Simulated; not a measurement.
The crystal is KNbO3 (P4mm).

Symmetry: P4mm, No. 99, tetragonal system. The conventional cell has a = 3.996 Å, b = 3.996 Å, c = 4.063 Å, α = 90.00°, β = 90.00°, γ = 90.00°. Nearest to K lie 12 O at 2.79 to 2.91 Å. Nb has 6 O at 1.85 to 2.21 Å nearest. Nearest to O lie 2 Nb at 1.85 to 2.21 Å and 4 K at 2.83 Å. Nearest to O lie 2 Nb at 2.00 Å and 4 K at 2.79 to 2.91 Å. Farther neighbours and most contacts between anions are not listed.

```yaml
crystal:
  lattice:
    - [3.99600, 0.00000, 0.00000]
    - [0.00000, 3.99600, 0.00000]
    - [0.00000, 0.00000, 4.06300]
  atoms:
    - { symbol: K, position: [0.00000, 0.00000, 0.01800] }
    - { symbol: Nb, position: [0.50000, 0.50000, 0.50000] }
    - { symbol: O, position: [0.50000, 0.50000, 0.04400] }
    - { symbol: O, position: [0.50000, 0.00000, 0.54000] }
    - { symbol: O, position: [0.00000, 0.50000, 0.54000] }
```

The cell and positions come from the Crystallography Open Database and are kept as given unless a step says otherwise. PAW set soft_2, made with PBE.

Gaps computed with an electronic-structure code without a self-energy: LDA 1.51 eV, LDA+SOC 1.50 eV and r2SCAN 1.97 eV.

Question: Estimate the G0W0@LDA gap with 4×4×4 mesh, 513 empty bands, screening to 230 eV, default PAW files.

About 2.90 eV: on its mesh the run moves the gap from 1.50 eV by +1.39 eV. Among the scalar-relativistic levels given, r2SCAN is nearest (−0.93 eV). Bands and cutoff are finite, so the gap is not at the basis limit. The miss can reach some tenths of an eV and take either sign; the mesh is an error of its own. The 4×4×4 mesh is coarse for this cell (its supercell is 16 Å along the shortest edge). The RPA ε∞ on it, from the LDA start, is 5.02 and 6.20; such meshes misread the long-range screening, most where the gap is narrow. The many-body steps are scalar-relativistic: spin-orbit coupling is not in them.

Wall times in the study that this comes from, which may hold more runs than are used here (KNbO3, 5 atoms), all on 1 × NVIDIA H100 80GB HBM3 (shared by up to 6 runs) with 2 threads of AMD EPYC 7R13 (Zen 3), shared host:

| run | level | k-mesh | cutoff | empty bands | screening cutoff | frequencies | runs | wall time |
| --- | --- | --- | --- | --- | --- | --- | --- | --- |
| SCF and bands | LDA | 6×6×6 | 420 eV | – | – | – | 1 | 3.5 s |
| G0W0 | LDA | 4×4×4 | 420 eV to 1142.9 eV | 84 to 761 | 69 eV to 299 eV | contour deformation; plasmon pole | 6 | 7 to 43 s each |
| SCF and bands | HSE06 | 4×4×4 | 420 eV | – | – | – | 1 | 12 s |
| SCF and bands | r2SCAN | 6×6×6 | 500 eV | – | – | – | 1 | 2.4 s |
| SCF and bands | LDA, spin-orbit | 6×6×6 | 420 eV | – | – | – | 1 | 7.4 s |
| G0W0 | HSE06 | 4×4×4 | 420 eV | 513 | 230 eV | contour deformation | 1 | 57 s |
| SCF and optical response | LDA | 6×6×6 | 420 eV | – | – | – | 1 | 33 s |
| dielectric response | LDA | 6×6×6 | 420 eV | – | – | – | 1 | 19 s |
| G0W0 (altered settings) | LDA | 4×4×4 | 1142.9 eV | 68 | 100 eV | contour deformation | 1 | 6.3 s |
| SCF and bands | PBE0 | 4×4×4 | 420 eV | – | – | – | 1 | 12 s |
| G0W0 | PBE0 | 4×4×4 | 420 eV | 513 | 230 eV | contour deformation | 1 | 53 s |

[Paths, hosts, dates, memory and timing lines, banners, echoed tables and standing remarks are left out of the program output.]

[Logs are printed without paths, hosts, clocks, repeated set-up lines and the standing remarks that a program may print on its own settings, such as how far it seeks lower states.]

[Runs of the session that timed out or met a known fault of the program may be left out.]

[Cells called generated may have been cut or substituted from an entry of the Crystallography Open Database or the Materials Project.]

[Hosts, paths, dates, database ids (printed as entryN), source tags and the programs' standing remarks are cut or masked in the printed files.]
